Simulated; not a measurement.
**k-point convergence of GW for P (layers cut from the bulk crystal)**

Aim: the G0W0 gap of P (layers cut from the bulk crystal) on a series of meshes, at fixed bands and cutoff.

Program: an electronic-structure code. Level of theory: G0W0 on PBE, plane waves, PAW. Results are calculated unless marked as measured.

## (1) The starting structure

The cell holds 4 atoms: 4 P. Cell: a = 4.439 Å, b = 3.297 Å, c = 27.400 Å, α = 90.0°, β = 90.0°, γ = 90.0°. It derives from P. Vacuum lies along c.

The structure was relaxed with PBE-D3(BJ). The runs that relaxed it are not among those shown. The default PAW set here is soft_2. Its files were made with PBE. The Coulomb interaction is cut off across the vacuum.

## (2) The 2×2×1 mesh

Now the one-shot GW correction: screening in the RPA, then the self-energy of the levels asked for.

The input, input.yaml:

```yaml
crystal:
  lattice:
    - [4.4390622987, 0.0, 0.0]
    - [0.0, 3.2970572555, 0.0]
    - [0.0, 0.0, 27.4]
  atoms:
    - { symbol: P, position: [0.4175124655, 0.3983795, 0.4612794121] }
    - { symbol: P, position: [0.0824875345, 0.8983795, 0.4612794121] }
    - { symbol: P, position: [0.9175124655, 0.8983795, 0.5387205879] }
    - { symbol: P, position: [0.5824875345, 0.3983795, 0.5387205879] }
  periodic: [true, true, false]
kpoints:
  mp_grid: { grid: [2, 2, 1] }
hamiltonian:
  xc: pbe
scf:
  occupations: { method: fixed }
gw:
  n_empty_bands: 302
  ecut_chi: 48.0
  qp_bands: [v2, c2]
  qp_kpoints: band_edges
  screening: { model: contour_deformation }
```

Run with:

```console
dft run input.yaml --threads 2 --pin off --max-ram 92160MiB --backend cuda --events-out ev --progress --plain --runs-dir out --devices 1 --max-vram 13GiB  # rebuilt from the run's record
```

Numbers of over 12 decimals in the logs are rounded to 6 here.

What it wrote:

```text
GPUs: using 1 of 1 available (devices: 1).
Engine: dft, x86_64-unknown-linux-gnu
Pseudopotentials: kind: paw
Pseudopotential: P, paw, valence charge 5, recommended cutoff 420 eV (normal), P.paw
Functional definition: PBE
  parameter kappa = 0.804
  parameter beta = 0.066725
  exchange = pbe_x(kappa = kappa, mu = beta*pi^2/3)
  correlation = pbe_c(beta = beta)
device memory: the entry about to start is reckoned to put 1.4 GiB on a device that reports 59.5 GiB free (of which the cap on the GPU budget leaves the run 13.0 GiB)
GPU FFT provider: cuFFT
GPU libraries: cuBLAS 13.8.2, cuFFT 12.4.0, cuSOLVER 12.3.4
Crystal: 4 atoms, lattice volume = 401.022 Å³
Basis set: ecut = 420 eV, 7891 PW (Γ)
Bands: 14, of which v1, the nominal top of the filled ones, is band 10 counted from 1 (9 counted from 0)
Symmetry: 8 space group operations
Space group: Pmna (ITA 53), of the structure as read, at distance tolerance 7.4e-5 Å
k-points: 4
Non-local potential: P, projectors of the file, l = 0: 2, l = 1: 2, l = 2: 2
PAW form: soft (Blöchl's): semilocal exchange-correlation on the pseudo side does not see the compensation charge
PAW one-centre angular grid: P, 110 points (default); XC on 64 Gauss nodes
Initial density: superposition of atomic densities (neutral atoms: chi_scale 0, normalization atom), corrected by the library's trained network
Initial wavefunctions: pseudopotential atomic-orbital guess
GPU buffer pool allocated for 138240 grid points (all kernels)
GPU transforms: local potential and band sums: pruned to the plane-wave sphere, on 30×24×192
Functional: x = pbe(κ = 0.804, μ = 0.219515), c = pbe(β = 0.066725)
SCF iter   1: F=—  HF=-3021.504174 eV  |F-HF|=—  |Δ(HF+E_count)|=         —  Δρ=3.15e-3  dr2=4.84e-2  ethr=1.77e-3  ⟨swp⟩=7.2  Hψ=412  notcnv=0  defer=8
preconditioner: auto → Resta (q_TF=auto, 1.655 Å⁻¹)  ε∞=1.9  [insulator: Δε(μ)=0.734 eV  Ē_g=8.603 eV  n_scr=28 (ndim 8)  ℏωp=8.3 eV  f_vac=0.756  ε∞_Penn≈1.9  vacuum switching on, ρ_ref=5.4e-3 e/Å³]
SCF iter   2: F=—  HF=-3021.494613 eV  |F-HF|=—  |Δ(HF+E_count)|=   9.56e-3  Δρ=1.56e-3  dr2=6.02e-3  ethr=2.42e-4  ⟨swp⟩=3.2  Hψ=154  notcnv=0  defer=8
SCF iter   3: F=—  HF=-3021.494507 eV  |F-HF|=—  |Δ(HF+E_count)|=   1.07e-4  Δρ=5.64e-4  dr2=8.64e-4  ethr=3.01e-5  ⟨swp⟩=2.8  Hψ=88  notcnv=0  defer=8
SCF iter   4: F=—  HF=-3021.494628 eV  |F-HF|=—  |Δ(HF+E_count)|=   1.22e-4  Δρ=5.94e-5  dr2=1.12e-5  ethr=4.32e-6  ⟨swp⟩=2.5  Hψ=103  notcnv=0  defer=8
SCF iter   5: F=—  HF=-3021.494628 eV  |F-HF|=—  |Δ(HF+E_count)|=   3.39e-8  Δρ=1.25e-5  dr2=9.67e-7  ethr=5.59e-8  ⟨swp⟩=3.0  Hψ=133  notcnv=0  defer=8
SCF iter   6: F=-3021.494628 eV  HF=-3021.494628 eV  |F-HF|=1.99e-8  |Δ(HF+E_count)|=   6.70e-8  Δρ=2.71e-6  dr2=2.73e-8  ethr=5.00e-10  ⟨swp⟩=10.5  Hψ=360  notcnv=0
SCF 1 converged in 6 iterations: F = -3021.494628 eV  dr2 = 2.73e-8
[...]
device memory: the entry about to start is reckoned to put 1.8 GiB on a device that reports 58.4 GiB free (of which the cap on the GPU budget leaves the run 13.0 GiB)
NSCF: frozen V_eff on 4 k-points
[...]
device memory: the entry about to start is reckoned to put 3.3 GiB on a device that reports 58.9 GiB free (of which the cap on the GPU budget leaves the run 13.0 GiB)
NSCF: frozen V_eff on 4 k-points
G₀W₀ screening: q 1/4
[... further progress lines ...]
SCF converged after 6 iterations
Free energy (F): -3021.494628 eV
Harris-Foulkes:  -3021.494628 eV  (|F-HF|=1.99e-8)
Internal energy: -3021.494628 eV  (E = F + TS)
E sigma→0 (E₀):  -3021.494628 eV
Fermi energy:    -4.772368 eV
--- Per-component energies (eV) ---
  E_band       = -218.272184
  E_kinetic    = 282.402830
  E_local      = -13770.361923  (includes V_loc(G=0)·N_el)
  E_nonlocal   = 135.718927
  E_hartree    = 6703.048743
  E_xc         = -245.271822
  E_vxc        = -242.004457  (∫ρ·V_xc dr)
  E_paw        = -2277.347576  (= ΣΔE_a)
  E_vpaw       = -30.126470  (= ΣTr[D̂ρ^β])
  E_aug_tail   = 0.000012  (compensation charges beyond the density's cutoff)
  E_ewald      = 6150.316180
  E_smearing   = -0.000000  (= −TS)
  E_closure    = 0.000000  (closes the sum)
  Σ components = -3021.494628   (vs F -3021.494628, Δ=0.00e0)
--- Band table (eV) ---
  k-point 0: bands = [... 6 lower, -8.2279, -6.6630, -6.5602, -4.7724, -4.0720, -3.2434, -2.0985, -1.2830]
  k-point 1: bands = [... 6 lower, -7.4925, -7.4925, -6.8183, -6.8183, -3.4790, -3.4790, -2.8359, -2.8359]
  k-point 2: bands = [... 6 lower, -7.3391, -7.3391, -5.7840, -5.7840, -2.7270, -2.7270, -1.2917, -1.2917]
  k-point 3: bands = [... 6 lower, -9.6226, -9.6226, -6.0963, -6.0963, -2.3891, -2.3891, -0.4857, -0.4857]
--- G₀W₀: contour deformation, 7 samples at zero and on the imaginary axis and 1 off it, 4 q-points, 302 empty bands' worth ---
  eigenvalues of the whole cell's RPA ε∞ on this k-mesh (on a slab, of 1 + 4πα/V) = 1.1596, 4.3795, 24.4838; static W/v taken at q = 0 is 0.311759
  gw.qp_kpoints: band_edges: 4 of 4 stored k-points solved, in 1 pass; an edge of the gap read off the rows below is read off those points alone
    ik  band        ε_KS         Σx   Σc(E_QP)       V_xc       Z   E_QP_lin       E_QP  E_QP is
     0     9     -6.5602   -17.8269     2.8941   -15.0585  0.6284    -6.4365    -6.4345  root
     0    10     -4.7724   -15.4968     1.9185   -13.7768  0.6375    -4.5779    -4.5738  root
     0    11     -4.0720    -7.4889    -3.6167   -11.1886  0.6522    -3.9881    -3.9889  root
     0    12     -3.2434    -6.9365    -4.9623   -12.2573  0.6337    -2.8648    -2.8850  root
     1     9     -6.8183   -15.1718     2.3415   -12.9522  0.6191    -6.6983    -6.6963  root
     1    10     -6.8183   -15.1718     2.3415   -12.9522  0.6191    -6.6983    -6.6963  root
     1    11     -3.4790    -7.7118    -4.1879   -12.1421  0.6434    -3.2285    -3.2366  root
     1    12     -3.4790    -7.7118    -4.1879   -12.1421  0.6434    -3.2285    -3.2366  root
     2     9     -5.7840   -15.8756     2.0517   -13.9852  0.6315    -5.6256    -5.6227  root
     2    10     -5.7840   -15.8756     2.0517   -13.9852  0.6315    -5.6256    -5.6227  root
     2    11     -2.7270    -8.3453    -4.7622   -13.4738  0.6260    -2.3374    -2.3608  root
     2    12     -2.7270    -8.3453    -4.7622   -13.4738  0.6260    -2.3374    -2.3608  root
     3     9     -6.0963   -15.4074     2.2962   -13.2281  0.6283    -5.9809    -5.9794  root
     3    10     -6.0963   -15.4074     2.2962   -13.2281  0.6283    -5.9809    -5.9794  root
     3    11     -2.3891    -7.3185    -4.2551   -11.7872  0.6418    -2.1694    -2.1755  root
     3    12     -2.3891    -7.3185    -4.2551   -11.7872  0.6418    -2.1694    -2.1755  root
```

Run time: 10 s. Hardware: 1 × NVIDIA H100 80GB HBM3 (shared by 6 runs) with 2 threads of AMD EPYC 7R13 (Zen 3), shared host; peak memory 1.4 GiB; 11 s of CPU time.

This step gave:

- bands summed: 312
- plane waves in the screening matrix: 309
- q-points in the mesh: 4
- G0W0 gap on the mesh: 0.5849 eV
- k of the valence top: 0, 0, 0
- k of the conduction bottom: 0, 0, 0
- starting gap on the mesh: 0.7004 eV
- Z at the valence top: 0.6375
- Z at the conduction bottom: 0.6522
- least direct G0W0 gap on the computed points: 0.5849 eV

The gap on the mesh goes from 0.70 eV to 0.58 eV, a correction of −0.12 eV. Between the two edge states, bare exchange in place of the xc potential would open the gap by 5.42 eV, and correlation takes back 5.54 eV.

## (3) The 4×4×1 mesh

A second mesh at equal bands and cutoff isolates the sampling error.

Edit input.yaml of step 2 so:

```diff
@@ -12,3 +12,3 @@
 kpoints:
-  mp_grid: { grid: [2, 2, 1] }
+  mp_grid: { grid: [4, 4, 1] }
 hamiltonian:
```

What it wrote:

```text
GPUs: using 1 of 1 available (devices: 1).
[...]
GPU FFT provider: cuFFT
GPU libraries: cuBLAS 13.8.2, cuFFT 12.4.0, cuSOLVER 12.3.4
Crystal: 4 atoms, lattice volume = 401.022 Å³
Basis set: ecut = 420 eV, 7891 PW (Γ)
Bands: 14, of which v1, the nominal top of the filled ones, is band 10 counted from 1 (9 counted from 0)
[... 1 set-up line as in the run before ...]
[...]
k-points: 9 of 16
[...]
GPU buffer pool allocated for 138240 grid points (all kernels)
[...]
SCF iter   1: F=—  HF=-3022.551812 eV  |F-HF|=—  |Δ(HF+E_count)|=         —  Δρ=1.10e-3  dr2=6.53e-3  ethr=1.77e-3  ⟨swp⟩=7.4  Hψ=954  notcnv=0  defer=16
[...]
SCF iter   6: F=-3022.551286 eV  HF=-3022.551286 eV  |F-HF|=5.62e-9  |Δ(HF+E_count)|=   3.82e-7  Δρ=1.04e-6  dr2=8.48e-9  ethr=5.00e-10  ⟨swp⟩=11.2  Hψ=797  notcnv=0
SCF 1 converged in 6 iterations: F = -3022.551286 eV  dr2 = 8.48e-9
[...]
0     9     -6.6896   -17.1790     2.0834   -15.0276  0.6595    -6.7582    -6.7576  root
     0    10     -4.9060   -15.2298     1.3707   -13.7562  0.6645    -5.0102    -5.0089  root
     0    11     -4.1733    -7.6209    -3.2442   -11.2811  0.6773    -3.7239    -3.7573  root
     0    12     -3.3666    -7.6842    -4.1392   -12.3524  0.6700    -2.7667    -2.8375  root
     1     9     -6.5992   -15.3170     2.1551   -12.9258  0.6476    -6.8437    -6.8353  root
     1    10     -5.3799   -15.6779     1.5915   -13.9809  0.6593    -5.4866    -5.4853  root
     1    11     -3.6619    -8.0971    -3.7174   -12.3015  0.6722    -3.1214    -3.1749  root
     1    12     -3.4703    -7.5728    -3.5486   -11.5761  0.6731    -2.9725    -3.0156  root
[...]
8     9     -6.2100   -15.5229     2.0686   -13.2457  0.6485    -6.4250    -6.4186  root
     8    10     -6.2100   -15.5229     2.0686   -13.2457  0.6485    -6.4250    -6.4186  root
     8    11     -2.5100    -7.4043    -3.9528   -11.8537  0.6677    -1.9556    -2.0134  root
     8    12     -2.5100    -7.4043    -3.9528   -11.8537  0.6677    -1.9556    -2.0134  root
[key lines of the parts left out:]
SCF converged after 6 iterations
Free energy (F): -3022.551286 eV
Fermi energy:    -4.906028 eV
```

Wall time 16 s (1 × NVIDIA H100 80GB HBM3 (shared by 6 runs) with 2 threads); peak memory 1.6 GiB; 20 s of CPU time.

This step gave:

```yaml
bands_summed: 312
plane_waves_in_the_screening_matrix: 309
q_points_in_the_mesh: 16
g0w0_gap_on_the_mesh: 1.252 eV
k_of_the_valence_top: 0, 0, 0
k_of_the_conduction_bottom: 0, 0, 0
starting_gap_on_the_mesh: 0.7327 eV
z_at_the_valence_top: 0.6645
z_at_the_conduction_bottom: 0.6773
least_direct_g0w0_gap_on_the_computed_points: 1.252 eV
```

Against the run with 2×2×1 mesh, 302 empty bands, screening to 48 eV, the gap moves by +0.67 eV, while the start moved by +0.03 eV.

## (4) The 6×8×1 mesh

Edit input.yaml of step 3 so:

```diff
@@ -12,3 +12,3 @@
 kpoints:
-  mp_grid: { grid: [4, 4, 1] }
+  mp_grid: { grid: [6, 8, 1] }
 hamiltonian:
```

What it wrote:

```text
GPUs: using 1 of 1 available (devices: 1).
[...]
GPU FFT provider: cuFFT
GPU libraries: cuBLAS 13.8.2, cuFFT 12.4.0, cuSOLVER 12.3.4
Crystal: 4 atoms, lattice volume = 401.022 Å³
Basis set: ecut = 420 eV, 7891 PW (Γ)
Bands: 14, of which v1, the nominal top of the filled ones, is band 10 counted from 1 (9 counted from 0)
[... 1 set-up line as in the run before ...]
[...]
k-points: 20 of 48
[...]
16    12     -2.2032    -8.7587    -4.1944   -13.6201  0.6830    -1.4188    -1.5361  root ?
    19     9     -6.2211   -15.4961     1.9699   -13.2469  0.6727    -6.5093    -6.5004  root
    19    10     -6.2211   -15.4961     1.9699   -13.2469  0.6727    -6.5093    -6.5004  root
    19    11     -2.5188    -7.4340    -3.8453   -11.8589  0.6923    -1.8740    -1.9392  root
    19    12     -2.5188    -7.4340    -3.8453   -11.8589  0.6923    -1.8740    -1.9392  root
[key lines of the parts left out:]
SCF converged after 6 iterations
Free energy (F): -3022.630098 eV
Fermi energy:    -4.918360 eV
```

Wall time 53 s (1 × NVIDIA H100 80GB HBM3 (shared by 6 runs) with 2 threads); peak memory 2.2 GiB.

This step gave:

| Item | Value |
| --- | --- |
| bands summed | 312 |
| plane waves in the screening matrix | 309 |
| G0W0 gap on the mesh | 1.397 eV |
| k of the valence top | 0, 0, 0 |
| k of the conduction bottom | 0, 0, 0 |
| starting gap on the mesh | 0.7369 eV |
| least direct G0W0 gap on the computed points | 1.397 eV |

Against the run with 4×4×1 mesh, 302 empty bands, screening to 48 eV, the gap moves by +0.15 eV.

## (5) The 8×10×1 mesh

Edit input.yaml of step 4 so:

```diff
@@ -12,3 +12,3 @@
 kpoints:
-  mp_grid: { grid: [6, 8, 1] }
+  mp_grid: { grid: [8, 10, 1] }
 hamiltonian:
```

What it wrote:

```text
GPUs: using 1 of 1 available (devices: 1).
[...]
GPU FFT provider: cuFFT
GPU libraries: cuBLAS 13.8.2, cuFFT 12.4.0, cuSOLVER 12.3.4
Crystal: 4 atoms, lattice volume = 401.022 Å³
Basis set: ecut = 420 eV, 7891 PW (Γ)
Bands: 14, of which v1, the nominal top of the filled ones, is band 10 counted from 1 (9 counted from 0)
[... 1 set-up line as in the run before ...]
[...]
k-points: 30 of 80
[...]
25    12     -2.3191    -8.9611    -4.1333   -13.7862  0.6946    -1.4931    -1.6273  root ?
    29     9     -6.2237   -15.4939     1.9473   -13.2469  0.6808    -6.5326    -6.5234  root
    29    10     -6.2237   -15.4939     1.9473   -13.2469  0.6808    -6.5326    -6.5234  root
    29    11     -2.5209    -7.4375    -3.8182   -11.8598  0.7021    -1.8488    -1.9168  root
    29    12     -2.5209    -7.4375    -3.8182   -11.8598  0.7021    -1.8488    -1.9168  root
[key lines of the parts left out:]
SCF converged after 6 iterations
Free energy (F): -3022.633463 eV
Fermi energy:    -4.920975 eV
```

The job ended after 53 s (1 × NVIDIA H100 80GB HBM3 (shared by 6 runs) with 2 threads; peak memory 2.8 GiB).

Numbers from this step:

* bands summed: 312
* plane waves in the screening matrix: 309
* G0W0 gap on the mesh: 1.431 eV
* k of the valence top: 0, 0, 0
* k of the conduction bottom: 0, 0, 0
* starting gap on the mesh: 0.7374 eV
* least direct G0W0 gap on the computed points: 1.431 eV

Against the run with 6×8×1 mesh, 302 empty bands, screening to 48 eV, the gap moves by +0.03 eV.

## (6) The meshes together

Times are wall times on 1 × NVIDIA H100 80GB HBM3 (shared by 6 runs) with 2 threads of AMD EPYC 7R13 (Zen 3), shared host, good to a factor of about two.

```
  mesh  points  irreducible  start (eV)  G0W0 (eV)  shift (eV)  mean of 1 + 4πα/V (set by the cell height)  time
 2×2×1       4            4       0.700      0.585      −0.116                                       10.01  10 s
 4×4×1      16            9       0.733      1.252      +0.519                                        4.37  16 s
 6×8×1      48           20       0.737      1.397      +0.660                                        3.55  53 s
8×10×1      80           30       0.737      1.431      +0.694                                        3.28  53 s
```

## (7) What came out

| Item | Value |
| --- | --- |
| 2×2×1 | 0.585 eV (shift −0.116) |
| 4×4×1 | 1.252 eV (shift +0.519) |
| 6×8×1 | 1.397 eV (shift +0.660) |
| 8×10×1 | 1.431 eV (shift +0.694) |
| settings | PBE start, 302 empty bands, 48 eV |

In words: The shift is −0.12 eV on 2×2×1 and +0.69 eV on 8×10×1; the last step moves it by +0.034 eV. The mean of 1 + 4πα/V (set by the cell height) ranges from 3.28 to 10.01 and ends at 3.28; the coarsest mesh overstates it. From 4 to 80 points the time grows 5.3-fold. Bands and cutoff are modest here, so the values stand off the basis limit. The mesh in the plane is coarse for a sheet; gap and any exciton binding can still move on denser ones.

[Paths, hosts, dates, memory and timing lines, banners, echoed tables and standing remarks are left out of the program output.]

[Logs are printed without paths, hosts, clocks, repeated set-up lines and the standing remarks that a program may print on its own settings, such as how far it seeks lower states.]

[Runs of the session that timed out or met a known fault of the program may be left out.]

[Cells called generated may have been cut or substituted from an entry of the Crystallography Open Database or the Materials Project.]

[Hosts, paths, dates, database ids (printed as entryN), source tags and the programs' standing remarks are cut or masked in the printed files.]
